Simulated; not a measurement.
# B_O (+1) in a 72-atom cell of SiO2 (P3_121)

Aim: the structure, spin and electronic states of B_O in SiO2 (P3_121) with charge +1. The model is a cell of 72 host atoms with 1 O taken out and 1 B put in.

Calculated with an electronic-structure code; plane-wave PAW DFT, r2SCAN; relaxation and single points of a defect supercell at fixed charge in a uniform background.

### 1. The structure

The cell holds 72 atoms: 24 Si, 47 O and 1 B. Its edges and angles: a = 9.842 Å, b = 9.842 Å, c = 10.833 Å, α = 90.0°, β = 90.0°, γ = 120.0°. It derives from SiO2 (space group P3_121). Nearest the centre at fractional (0.293, 0.428, 0.559): B14 at 0.00 Å, Si10 at 1.61 Å, Si30 at 1.62 Å, O16 at 2.62 Å, O34 at 2.62 Å, O9 at 2.62 Å, O35 at 2.64 Å, O4 at 2.65 Å. The cell carries charge +1.

Known beforehand: the electronic dielectric constant, (2.49, 2.49, 2.52), and the static one, (4.64, 4.64, 4.86), computed on the host (DFPT, PBEsol, on the r2SCAN cell), and a cell off the functional's own equilibrium shifts the ionic part.

The cell's shortest repeat is 9.8 Å.

The run is spin-polarised, with the moment locked to 2 μB.

### 2. Geometry, r2SCAN

Each atom starts 0.05 Å or so off its site in a random direction. Forces are taken at one point at (¼, ¼, ¼). The cell holds 1 electron fewer than the neutral one, with a uniform background that keeps it neutral on the whole. The moment is locked at 2 μB to get this spin state; other moments, where tried, are runs of their own.

File qp1_M2.relax/input.yaml:

```yaml
crystal:
  lattice:
    - [9.84220413, 0.0, 0.0]
    - [-4.92110207, 8.52359881, 0.0]
    - [0.0, 0.0, 10.83306953]
  atoms:
    - { symbol: Si, position: [0.26551436, 0.26551436, 0.0] }
    - { symbol: Si, position: [0.0, 0.23448564, 0.33333333] }
    - { symbol: Si, position: [0.23448564, 0.0, 0.16666667] }
    - { symbol: O, position: [0.13451903, 0.2066065, 0.39229212] }
    - { symbol: O, position: [0.2933935, 0.42791253, 0.05895878] }
    - { symbol: O, position: [0.07208747, 0.36548097, 0.22562545] }
    - { symbol: O, position: [0.2066065, 0.13451903, 0.10770788] }
    - { symbol: O, position: [0.36548097, 0.07208747, 0.27437455] }
    - { symbol: O, position: [0.42791253, 0.2933935, 0.44104122] }
    - { symbol: Si, position: [0.26551436, 0.26551436, 0.5] }
    - { symbol: Si, position: [0.0, 0.23448564, 0.83333333] }
    - { symbol: Si, position: [0.23448564, 0.0, 0.66666667] }
    - { symbol: O, position: [0.13451903, 0.2066065, 0.89229212] }
    - { symbol: B, position: [0.2933935, 0.42791253, 0.55895878] }
    - { symbol: O, position: [0.07208747, 0.36548097, 0.72562545] }
    - { symbol: O, position: [0.2066065, 0.13451903, 0.60770788] }
    - { symbol: O, position: [0.36548097, 0.07208747, 0.77437455] }
    - { symbol: O, position: [0.42791253, 0.2933935, 0.94104122] }
    - { symbol: Si, position: [0.26551436, 0.76551436, 0.0] }
    - { symbol: Si, position: [0.0, 0.73448564, 0.33333333] }
    - { symbol: Si, position: [0.23448564, 0.5, 0.16666667] }
    - { symbol: O, position: [0.13451903, 0.7066065, 0.39229212] }
    - { symbol: O, position: [0.2933935, 0.92791253, 0.05895878] }
    - { symbol: O, position: [0.07208747, 0.86548097, 0.22562545] }
    - { symbol: O, position: [0.2066065, 0.63451903, 0.10770788] }
    - { symbol: O, position: [0.36548097, 0.57208747, 0.27437455] }
    - { symbol: O, position: [0.42791253, 0.7933935, 0.44104122] }
    - { symbol: Si, position: [0.26551436, 0.76551436, 0.5] }
    - { symbol: Si, position: [0.0, 0.73448564, 0.83333333] }
    - { symbol: Si, position: [0.23448564, 0.5, 0.66666667] }
    - { symbol: O, position: [0.13451903, 0.7066065, 0.89229212] }
    - { symbol: O, position: [0.2933935, 0.92791253, 0.55895878] }
    - { symbol: O, position: [0.07208747, 0.86548097, 0.72562545] }
    - { symbol: O, position: [0.2066065, 0.63451903, 0.60770788] }
    - { symbol: O, position: [0.36548097, 0.57208747, 0.77437455] }
    - { symbol: O, position: [0.42791253, 0.7933935, 0.94104122] }
    - { symbol: Si, position: [0.76551436, 0.26551436, 0.0] }
    - { symbol: Si, position: [0.5, 0.23448564, 0.33333333] }
    - { symbol: Si, position: [0.73448564, 0.0, 0.16666667] }
    - { symbol: O, position: [0.63451903, 0.2066065, 0.39229212] }
    - { symbol: O, position: [0.7933935, 0.42791253, 0.05895878] }
    - { symbol: O, position: [0.57208747, 0.36548097, 0.22562545] }
    - { symbol: O, position: [0.7066065, 0.13451903, 0.10770788] }
    - { symbol: O, position: [0.86548097, 0.07208747, 0.27437455] }
    - { symbol: O, position: [0.92791253, 0.2933935, 0.44104122] }
    - { symbol: Si, position: [0.76551436, 0.26551436, 0.5] }
    - { symbol: Si, position: [0.5, 0.23448564, 0.83333333] }
    - { symbol: Si, position: [0.73448564, 0.0, 0.66666667] }
    - { symbol: O, position: [0.63451903, 0.2066065, 0.89229212] }
    - { symbol: O, position: [0.7933935, 0.42791253, 0.55895878] }
    - { symbol: O, position: [0.57208747, 0.36548097, 0.72562545] }
    - { symbol: O, position: [0.7066065, 0.13451903, 0.60770788] }
    - { symbol: O, position: [0.86548097, 0.07208747, 0.77437455] }
    - { symbol: O, position: [0.92791253, 0.2933935, 0.94104122] }
    - { symbol: Si, position: [0.76551436, 0.76551436, 0.0] }
    - { symbol: Si, position: [0.5, 0.73448564, 0.33333333] }
    - { symbol: Si, position: [0.73448564, 0.5, 0.16666667] }
    - { symbol: O, position: [0.63451903, 0.7066065, 0.39229212] }
    - { symbol: O, position: [0.7933935, 0.92791253, 0.05895878] }
    - { symbol: O, position: [0.57208747, 0.86548097, 0.22562545] }
    - { symbol: O, position: [0.7066065, 0.63451903, 0.10770788] }
    - { symbol: O, position: [0.86548097, 0.57208747, 0.27437455] }
    - { symbol: O, position: [0.92791253, 0.7933935, 0.44104122] }
    - { symbol: Si, position: [0.76551436, 0.76551436, 0.5] }
    - { symbol: Si, position: [0.5, 0.73448564, 0.83333333] }
    - { symbol: Si, position: [0.73448564, 0.5, 0.66666667] }
    - { symbol: O, position: [0.63451903, 0.7066065, 0.89229212] }
    - { symbol: O, position: [0.7933935, 0.92791253, 0.55895878] }
    - { symbol: O, position: [0.57208747, 0.86548097, 0.72562545] }
    - { symbol: O, position: [0.7066065, 0.63451903, 0.60770788] }
    - { symbol: O, position: [0.86548097, 0.57208747, 0.77437455] }
    - { symbol: O, position: [0.92791253, 0.7933935, 0.94104122] }
  host:
    repeats: [2, 2, 2]
    atoms:
      - { symbol: Si, position: [0.53102872, 0.53102872, 0.0] }
      - { symbol: Si, position: [0.0, 0.46897128, 0.66666667] }
      # ... 7 more atoms of the perfect host
total_charge: 1
basis:
  ecutwfc: 500
  xc_grid: 2
hamiltonian:
  xc: r2scan
  pseudopotentials: { kind: paw, paw: { folder: soft_1 } }
kpoints:
  mp_grid: { grid: [1, 1, 1], shift: [0.25, 0.25, 0.25] }
magnetization:
  spin_polarized: true
  initial_magnetization: 2
  spin_locking: { lock_magnetization: hard }
scf:
  occupations: { method: fixed }
  max_iter: 100
output:
  forces: true
  charged_corrections:
    epsilon: [2.49, 2.49, 2.52]
    static_epsilon: [4.64, 4.64, 4.86]
    defect_position: [0.293394, 0.427913, 0.558959]
relax:
  f_tol: 0.02
  max_steps: 80
  random_displacement: { amplitude: 0.05, seed: 6925 }
checkpoint:
  write: "../qp1_M2.relax.run"
  compress: false
  write_wavefunctions: true
  write_every: 100000
```

Launch:

```sh
$ dft run input.yaml --threads 4 --pin off --max-ram 15073MiB --backend cpu --events-out ev --progress --plain --runs-dir out
```

Numbers of over 12 decimals in the logs are rounded to 6 here.

Log:

```text
[... repeated set-up lines and file paths are left out, and long positions are rounded to six places ...]
Warning: This run holds its total moment fixed (magnetization.spin_locking.lock_magnetization: hard) and mixes its density by anderson or broyden (scf.mixing.algorithm, typed or taken by auto). [...]
Engine: dft, aarch64-unknown-linux-gnu
Pseudopotentials: kind: paw
Pseudopotential: Si, paw, valence charge 4, recommended cutoff 500 eV (meta_gga), soft_1/Si.paw
Pseudopotential: O, paw, valence charge 6, recommended cutoff 500 eV (meta_gga), soft_1/O.paw
Pseudopotential: B, paw, valence charge 3, recommended cutoff 500 eV (meta_gga), soft_1/B.paw
Functional definition: r2SCAN
  parameter k0 = 0.174
  parameter k1 = 0.065
  parameter a1 = 4.9479
  exchange = r2scan_x(k0 = k0, k1 = k1, a1 = a1)
  correlation = r2scan_c
Crystal: 72 atoms, lattice volume = 908.797 Å³
Basis set: ecut = 500 eV, 23025 PW (Γ), exchange–correlation on 144×144×160 points (8 copies of the dense FFT grid, shifted against one another)
Bands: 263, of which v1, the nominal top of the filled ones, is band 190 counted from 1 (189 counted from 0)
Symmetry: 1 space group operations
k-points: 1
Non-local potential: Si, projectors of the file, l = 0: 2, l = 1: 2, l = 2: 1
Non-local potential: O, projectors of the file, l = 0: 2, l = 1: 2, l = 2: 1
Non-local potential: B, projectors of the file, l = 0: 2, l = 1: 2, l = 2: 1
PAW form: soft (Blöchl's): semilocal exchange-correlation on the pseudo side does not see the compensation charge
PAW frozen core: Si, regenerated for the run's functional (the file was generated under x = pbe(κ = 0.804, μ = 0.219515), c = pbe(β = 0.066725))
PAW frozen core: O, regenerated for the run's functional (the file was generated under x = pbe(κ = 0.804, μ = 0.219515), c = pbe(β = 0.066725))
PAW frozen core: B, regenerated for the run's functional (the file was generated under x = pbe(κ = 0.804, μ = 0.219515), c = pbe(β = 0.066725))
PAW one-centre angular grid: Si, 302 points (default); XC on 160 Gauss nodes
PAW one-centre angular grid: O, 302 points (default); XC on 160 Gauss nodes
PAW one-centre angular grid: B, 302 points (default); XC on 223 of its mesh's 2233 points in the sphere
Initial density: superposition of atomic densities (chi_scale 0.1, normalization cell, long waves kept (reshape's long-wave potential 0.42 eV rms))
Starting moments: Σ|m| = 2 μB on 72 of 72 sites
Initial wavefunctions: pseudopotential atomic-orbital guess
Functional: x = r2scan, c = r2scan; τ floored in thin density (d = 2e-4 eV/Å³)
SCF iter   1: F=—  HF=-42332.349128 eV  |F-HF|=—  |Δ(HF+E_count)|=         —  Δρ=6.67e-2 (↑6.67e-2 ↓6.65e-2)  dr2=1.51e2  dr2_τ=4.08e0  dr2_m=3.93e-1  M=2.000 μB ∫|m|=2.056 μB  β_m=1.20  ethr=3.10e-3  ⟨swp⟩=5.0  Hψ=1746  notcnv=0  defer=134
preconditioner: auto → Resta (q_TF=auto, 2.359 Å⁻¹)  ε∞=2.6  [insulator: Δε(μ)=0.018 eV  Ē_g=19.101 eV  n_scr=212 (ndim 8)  ℏωp=24.0 eV  f_vac=0.003  ε∞_Penn≈2.6]
spin=Collinear: Resta preconditioning applied to the charge; magnetization (m = ρ↑ − ρ↓) channel mixes plain (no charge-response kernel on spin).
SCF iter   2: F=—  HF=-42302.653703 eV  |F-HF|=—  |Δ(HF+E_count)|=    2.97e1  Δρ=3.41e-2 (↑3.34e-2 ↓3.41e-2)  dr2=4.04e1  dr2_τ=4.41e-1  dr2_m=2.44e-1  M=2.000 μB ∫|m|=2.299 μB  β_m=1.20  ethr=3.10e-3  ⟨swp⟩=3.0  Hψ=934  notcnv=0  defer=142  κ⁻¹=1.0e0(r=1)
SCF iter   3: F=—  HF=-42298.602916 eV  |F-HF|=—  |Δ(HF+E_count)|=    4.05e0  Δρ=1.80e-2 (↑1.72e-2 ↓1.80e-2)  dr2=6.22e0  dr2_τ=1.14e-1  dr2_m=2.46e-1  M=2.000 μB ∫|m|=2.488 μB  β_m=1.20  ethr=3.10e-3  ⟨swp⟩=3.5  Hψ=781  notcnv=0  defer=142  κ⁻¹=1.1e-1(r=2)
SCF iter   4: F=—  HF=-42299.327361 eV  |F-HF|=—  |Δ(HF+E_count)|=   7.24e-1  Δρ=1.22e-2 (↑1.17e-2 ↓1.22e-2)  dr2=2.71e0  dr2_τ=5.47e-2  dr2_m=1.12e-1  M=2.000 μB ∫|m|=2.356 μB  β_m=1.20  ethr=1.64e-3  ⟨swp⟩=3.0  Hψ=698  notcnv=0  defer=142  κ⁻¹=3.9e-2(r=3)
SCF iter   5: F=—  HF=-42299.499977 eV  |F-HF|=—  |Δ(HF+E_count)|=   1.73e-1  Δρ=8.42e-3 (↑8.42e-3 ↓8.12e-3)  dr2=1.50e0  dr2_τ=2.42e-2  dr2_m=9.74e-3  M=2.000 μB ∫|m|=2.203 μB  β_m=1.20  ethr=7.13e-4  ⟨swp⟩=3.0  Hψ=542  notcnv=0  defer=142  κ⁻¹=5.4e-3(r=4)
SCF iter   6: F=—  HF=-42299.910755 eV  |F-HF|=—  |Δ(HF+E_count)|=   4.11e-1  Δρ=1.22e-2 (↑4.36e-3 ↓1.22e-2)  dr2=3.05e0  dr2_τ=3.67e-2  dr2_m=3.05e-1  M=2.000 μB ∫|m|=2.256 μB  β_m=1.20  ethr=3.96e-4  ⟨swp⟩=3.5  Hψ=759  notcnv=0  defer=142  κ⁻¹=3.6e-3(r=5)
SCF iter   7: F=—  HF=-42299.851903 eV  |F-HF|=—  |Δ(HF+E_count)|=   5.89e-2  Δρ=9.85e-3 (↑4.27e-3 ↓9.85e-3)  dr2=2.32e0  dr2_τ=2.33e-2  dr2_m=1.72e-1  M=2.000 μB ∫|m|=2.232 μB  β_m=1.20  ethr=3.96e-4  ⟨swp⟩=2.0  Hψ=545  notcnv=0  defer=142  κ⁻¹=3.7e-4(r=6)
SCF iter   8: F=—  HF=-42299.884954 eV  |F-HF|=—  |Δ(HF+E_count)|=   3.31e-2  Δρ=5.84e-3 (↑3.89e-3 ↓5.84e-3)  dr2=8.41e-1  dr2_τ=1.13e-2  dr2_m=6.73e-2  M=2.000 μB ∫|m|=2.218 μB  β_m=1.20  ethr=3.96e-4  ⟨swp⟩=3.0  Hψ=660  notcnv=0  defer=142  κ⁻¹=2.5e-4(r=7)
SCF iter   9: F=—  HF=-42299.851045 eV  |F-HF|=—  |Δ(HF+E_count)|=   3.39e-2  Δρ=4.04e-3 (↑3.31e-3 ↓4.04e-3)  dr2=4.13e-1  dr2_τ=9.76e-3  dr2_m=2.96e-2  M=2.000 μB ∫|m|=2.186 μB  β_m=1.20  ethr=2.21e-4  ⟨swp⟩=3.0  Hψ=835  notcnv=0  defer=142  κ⁻¹=2.4e-4(r=8)
[...]
relax step  13: F+E_penalty+E_count = -42307.64624023 eV  Δ(F+E_penalty+E_count) = -8.083e-4 eV  max|allowed force component| = 1.157e-2 eV/Å  Δτ_max = 0.0072 Å  (10 SCF iters, accepted)
NSCF: frozen V_eff on 1 k-points
the band table was solved once a step of the walk had ended and its energy, with any forces and stress, was formed, with the checks that follow a solve (2917 applications of the Hamiltonian). They found nothing against the state; [...]
iter 1 solved again at ethr=2.40e-12 eV; its pass at ethr=3.10e-3 eV (dr2=9.13e-9 eV) is discarded
SCF iter   1: F=—  HF=-42307.646240 eV  |F-HF|=—  |Δ(HF+E_count)|=         —  Δρ=6.70e-7 (↑6.70e-7 ↓5.82e-7)  dr2=9.12e-9  dr2_τ=1.68e-10  dr2_m=2.07e-10  M=2.000 μB ∫|m|=2.093 μB  β_m=1.20  ethr=2.40e-12  ⟨swp⟩=2.5  Hψ=1845  notcnv=0
SCF iter   2: F=-42307.646240 eV  HF=-42307.646240 eV  |F-HF|=4.58e-9  |Δ(HF+E_count)|=   3.62e-9  Δρ=5.14e-7 (↑5.14e-7 ↓4.54e-7)  dr2=6.08e-9  dr2_τ=8.43e-11  dr2_m=4.58e-11  M=2.000 μB ∫|m|=2.093 μB  ethr=2.40e-12  ⟨swp⟩=2.5  Hψ=915  notcnv=0
SCF 14 converged in 2 iterations: F = -42307.646240 eV  dr2 = 6.08e-9
NSCF: frozen V_eff on 1 k-points
the band table was solved once a step of the walk had ended and its energy, with any forces and stress, was formed, with the checks that follow a solve (1851 applications of the Hamiltonian). They found nothing against the state; [...]
SCF converged after 2 iterations
Stability not checked: this state was not tested for a lower state beside it, because the mixer in use, unlike msr1, does not test its closes by its own steps (another_mixer; see scf.mixing.algorithm and scf.lower_state_search)
Magnetization: 2.0000 μB (191.0000 up, 189.0000 down)
Absolute magnetization: 2.0964 μB (∫|ρ↑−ρ↓|, with the PAW one-centre terms)
Spin contamination: 0.0067 ħ² per cell (⟨S²⟩ above its minimum at these occupations)
Per-site moments (μB) at R_I (Å): [(1.1872994417994215e-6, 0.665309), (2.0765505485484835e-5, 0.662457), (3.2933232601141816e-5, 0.664442), [... 69 left out ...]
Free energy (F): -42307.646240 eV
Harris-Foulkes:  -42307.646240 eV  (|F-HF|=4.58e-9)
Internal energy: -42307.646240 eV  (E = F + TS)
E sigma→0 (E₀):  -42307.646240 eV
Fermi energy:    3.393416 (↑ 3.393416, ↓ 2.057500) eV
--- Per-component energies (eV) ---
  E_band       = -1892.873935
  E_kinetic    = 9253.283696
  E_local      = -23118.268644  (includes V_loc(G=0)·N_el)
  E_nonlocal   = 2947.577567
  E_hartree    = 8504.662704
  E_xc         = -4669.659634
  E_vxc        = -6143.977116  (∫ρ·V_xc dr)
  E_paw        = -20316.356731  (= ΣΔE_a)
  E_vpaw       = -2224.175871  (= ΣTr[D̂ρ^β])
  E_aug_tail   = 0.013353  (compensation charges beyond the density's cutoff)
  E_vtau       = 383.347854  (kinetic-family band-sum trace: ∫τ·v_τ [+ j·A + Jᵃ·Aᵃ] dr)
  E_ewald      = -14905.544483
  E_core_change = -3.354069  (= ΣΔE_core)
  E_smearing   = -0.000000  (= −TS)
  E_closure    = 0.000000  (closes the sum)
  E_deformation_potential = 11.891312  (in the stress; not in F)
  Σ components = -42307.646240   (vs F -42307.646240, Δ=0.00e0)
--- Forces (eV/Å), atoms counted from 1 ---
  atom   1  Si    -0.00202602     0.00260334    -0.00280045
  atom   2  Si     0.00698315    -0.00632707    -0.00865555
  [... 1 atom left out ...]
  atom   4  O     -0.00838173     0.00153698     0.00082134
  [... 4 atoms left out ...]
  atom   9  O      0.00269284     0.00111215    -0.00047072
  atom  10  Si     0.00195400    -0.00303747     0.01154398
  [... 3 atoms left out ...]
  atom  14  B      0.00468206     0.00633020     0.00304767
  atom  15  O      0.00146735     0.00173422    -0.00723543
  atom  16  O      0.00189885    -0.00749712    -0.00265639
  [... 9 atoms left out ...]
  atom  26  O     -0.00089084     0.00351881    -0.00178290
  [... 3 atoms left out ...]
  atom  30  Si     0.00036254     0.00521263     0.00667678
  [... 3 atoms left out ...]
  atom  34  O      0.00344149    -0.00724097    -0.00551141
  atom  35  O      0.00042974    -0.00266214    -0.00887936
  [... 37 atoms left out ...]
  max |Σ_I F_I| component: 1.17e-3 eV/Å
--- Charged-cell corrections in eV (Makov–Payne, q = +1.000 e, ε = [4.640, 4.640, 4.860]) ---
  F (periodic)     = -42307.646240  (uncorrected; the corrections below are reported, never added to it)
  E_corr1          = +0.447975  (monopole, q²α_M/2ε̄L, of the cell on which ε is isotropic)
  F Makov-Payne    = -42307.198266  (F + E_corr1; no measured alignment; for a localised charge, not one spread in a band: unchecked)
  no potential alignment in this run, which stands beside a crystal: run the host's input off dft write-host-input, and read the two finished runs by dft place-levels (neither reads a slab, a wire or a sheet, whose cell leaves a vacuum)
--- Band table (eV) ---
  k-point 0 ↑: bands = ["-18.2143", "-18.0770", "-17.9802", "-17.9322", [... 255 left out ...] "14.8545", "14.9369", "14.9700", "15.0196"]
  k-point 0 ↓: bands = ["-18.1630", "-18.0238", "-17.9595", "-17.9129", [... 255 left out ...] "14.9001", "14.9802", "15.0285", "15.0539"]
--- Relaxed structure (13 steps of the walk, 10 accepted, 0 SCFs on fresh bases) ---
  F+E_penalty+E_count = -42307.64624023 eV   max|allowed force component| = 1.157e-2 eV/Å
  atoms:
    - { symbol: Si, position: [0.267375, 0.269979, 0.002648] }
    - { symbol: Si, position: [-0.001725, 0.236372, 0.332091] }
    [... 1 atom left out ...]
    - { symbol: O, position: [0.136554, 0.209983, 0.389756] }
    [... 4 atoms left out ...]
    - { symbol: O, position: [0.423143, 0.259697, 0.440818] }
    - { symbol: Si, position: [0.265023, 0.245375, 0.493568] }
    [... 3 atoms left out ...]
    - { symbol: B, position: [0.357671, 0.477898, 0.543068] }
    - { symbol: O, position: [0.068363, 0.361214, 0.724044] }
    - { symbol: O, position: [0.199647, 0.131863, 0.611087] }
    [... 9 atoms left out ...]
    - { symbol: O, position: [0.361478, 0.575087, 0.279053] }
    [... 3 atoms left out ...]
    - { symbol: Si, position: [0.226530, 0.509603, 0.678668] }
    [... 3 atoms left out ...]
    - { symbol: O, position: [0.198681, 0.634402, 0.604973] }
    - { symbol: O, position: [0.359814, 0.574618, 0.782862] }
    [... 37 atoms left out ...]
```

It took 11 min on 4 threads of Arm Neoverse V1, shared host; peak memory 3.6 GiB; 45 min of CPU time.

The steps of the relaxation:

| step | energy less that of the first step (eV) | largest force component (eV/Å) |
| --- | --- | --- |
| 1 | 0.0000 | 13.0869 |
| 2 | -4.2888 | 6.8904 |
| 3 | -7.2140 | 1.9407 |
| 4 | -7.5993 | 0.4407 |
| 5 | -7.6839 | 0.2076 |
| 6 | -7.7076 | 0.1617 |
| 7 | -7.7036 | 0.2335 |
| 8 | -7.7401 | 0.0706 |
| 9 | -7.7441 | 0.0331 |
| 10 | -7.7440 | 0.0823 |
| 11 | -7.7441 | 0.0331 |
| 12 | -7.7440 | 0.0822 |
| 13 | -7.7449 | 0.0116 |

Relaxation steps 7, 10, 12 were tried and not accepted.

The atoms that moved most (Å, from the sites as typed, ahead of the random displacement, the mean shift of all atoms taken out):

| atom | dx | dy | dz | length |
| --- | --- | --- | --- | --- |
| B14 | 0.393 | 0.428 | -0.168 | 0.605 |
| O9 | 0.125 | -0.285 | 0.001 | 0.311 |
| Si10 | 0.101 | -0.169 | -0.066 | 0.208 |
| Si30 | -0.119 | 0.084 | 0.134 | 0.198 |
| O8 | 0.124 | -0.090 | -0.119 | 0.194 |
| Si38 | 0.129 | -0.120 | -0.074 | 0.191 |
| O23 | -0.141 | -0.027 | -0.116 | 0.184 |
| O40 | 0.127 | -0.081 | -0.068 | 0.165 |

The largest force component ends at 0.0116 eV/Å, within the tolerance of 0.02 eV/Å. The energy fell by 7.74 eV, counted from the randomly displaced start.

Neighbours of B14 at the end:

| atom | distance (Å) |
| --- | --- |
| Si10 | 2.066 |
| Si30 | 2.079 |
| O35 | 2.763 |
| O9 | 2.764 |
| O34 | 2.772 |
| O4 | 2.951 |
| O70 | 2.958 |
| O26 | 3.010 |
| O16 | 3.044 |
| O27 | 3.053 |
| O58 | 3.065 |

(Part 1 of 2 ends here.)

[Logs are printed without paths, hosts, clocks, repeated set-up lines and the standing remarks that a program may print on its own settings, such as how far it seeks lower states.]

[Hosts, paths, dates, database ids (printed as entryN), source tags and the programs' standing remarks are cut or masked in the printed files.]

[A defect's name tells the site on which it was built; relaxed atoms can leave that site.]

[For some hosts the program warned that the k-mesh of the response run may be too coarse for force constants and the static dielectric constant; such warnings are not shown here.]
